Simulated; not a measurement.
Rows from a G0W0 calculation on AlPO4 (I-4) (G0W0 on LDA, plane waves, PAW; PAW set soft_1; 4×4×4 mesh, 342 empty bands, screening to 138 eV, PAW set soft_1 files), in eV. Spin-orbit coupling is left out.

| row | k | band | start | Σx | Σc at the solution | Vxc |
| --- | --- | --- | --- | --- | --- | --- |
| A | Γ | c1 | 5.776 | -6.022 | -3.041 | -10.529 |
| B | Γ | c2 | 8.776 | -6.228 | -3.810 | -12.033 |
| C | Γ | v1 | 0.142 | -26.534 | 3.990 | -20.752 |

Give the quasiparticle energies and the shift of each level.

The quasiparticle equation reads E = start + Σx + Σc(E) − Vxc.

| row | E (eV) | shift (eV) |
| --- | --- | --- |
| A | 7.242 | +1.466 |
| B | 10.771 | +1.995 |
| C | -1.650 | −1.792 |

Limits: not at the basis limit.

Measured cost: 43 s on 1 × NVIDIA H100 80GB HBM3 (shared by up to 6 runs) with 2 threads of AMD EPYC 7R13 (Zen 3), shared host (G0W0, LDA, AlPO4, 6 atoms, k-mesh 4×4×4, cutoff 420 eV, 342 empty bands, screening cutoff 138 eV, contour deformation).

[Runs of the session that timed out or met a known fault of the program may be left out.]

[Cells called generated may have been cut or substituted from an entry of the Crystallography Open Database or the Materials Project.]

[Hosts, paths, dates, database ids (printed as entryN), source tags and the programs' standing remarks are cut or masked in the printed files.]
